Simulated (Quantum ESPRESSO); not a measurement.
# Calculated records

```cif
data_ceo2
_symmetry_space_group_name_H-M 'Fm-3m'
_symmetry_Int_Tables_number 225
_cell_length_a 5.3867
_cell_length_b 5.3867
_cell_length_c 5.3867
_cell_angle_alpha 90.000
_cell_angle_beta 90.000
_cell_angle_gamma 90.000
_cell_volume 156.30
loop_
_atom_site_label
_atom_site_type_symbol
_atom_site_symmetry_multiplicity
_atom_site_Wyckoff_symbol
_atom_site_fract_x
_atom_site_fract_y
_atom_site_fract_z
_atom_site_occupancy
Ce1 Ce 4 a 0.00000 0.00000 0.00000 1
O1 O 8 c 0.25000 0.75000 0.75000 1
_calc_subject 'CeO2 (Fm-3m): modes at Γ and the response to a field'
_calc_method 'DFT LDA, scalar-relativistic, plane waves, JTH PAW pseudopotentials'
_calc_program 'Quantum ESPRESSO 7.5'
_calc_settings_of_one_run 'cutoff 50 Ry, 8×8×8 k-mesh, fixed occupations, response threshold 1.00e-18, field response on, q point (0, 0, 0)'
_calc_notes 'Left out of this account: PBE with JTH PAW, since it is gradient-corrected and no frozen-mode check or second program bears its response out. What is said of the levels holds for those shown. These are harmonic frequencies at zero temperature: anharmonic shifts and linewidths and thermal expansion are left out. Spin-orbit coupling is left out, which can matter for the heavy elements here.'
_calc_space_group_after_relaxation 'Fm-3m'
_calc_volume_per_atom '13.0 Å³'
_calc_gap_on_the_k_mesh '1.94 eV'
_calc_highest_optical_zone_centre_mode_no_lo_to_term '444.9 cm⁻¹'
_calc_lowest_optical_zone_centre_mode '300.4 cm⁻¹'
_calc_highest_mode_moved_by_the_lo_to_term '541.0 cm⁻¹'
_calc_mean_high_frequency_dielectric_constant '7.93'
_calc_largest_born_charge_in_size_third_of_the_trace '5.76 e'
_calc_mean_static_dielectric_constant '25.7'
_calc_imaginary_optical_modes_at_the_zone_centre_no_q_mesh_in_this_session 'none'
```

Measured cost of this study's runs, whether or not they are used above (LDA, CeO2, 3 atoms), on shared hosts:

| program | run | k-mesh | cutoff | hardware | runs | wall time |
| --- | --- | --- | --- | --- | --- | --- |
| Quantum ESPRESSO's pw.x | SCF | 6×6×6 | 50 Ry | 4 MPI ranks of Arm Neoverse V2 | 1 | 12 s |
| Quantum ESPRESSO's pw.x | cell relaxation | 8×8×8 | 60 Ry | 4 MPI ranks of Arm Neoverse V2 | 1 | 2.1 min |
| Quantum ESPRESSO's pw.x | SCF | 8×8×8 | 50 Ry | 4 MPI ranks of Arm Neoverse V2 | 1 | 31 s |
| Quantum ESPRESSO's ph.x | phonons by linear response | 8×8×8 | 50 Ry | 4 MPI ranks of Arm Neoverse V2 | 1 | 2.9 min |
| Quantum ESPRESSO's dynmat.x | zone-centre modes, IR and Raman | 8×8×8 | 50 Ry | 1 thread of Arm Neoverse V2 | 2 | 0.45 s each |

Each time is that of one step. Some steps read the files of earlier runs, which need not all be listed here.

[Host names and launcher messages were left out of these logs when they were recorded.]

[Logs are printed without paths, hosts, clocks, repeated set-up lines and the standing remarks that a program may print on its own settings, such as how far it seeks lower states.]

[Hosts, paths, dates, database ids (printed as entryN), source tags and the programs' standing remarks are cut or masked in the printed files.]
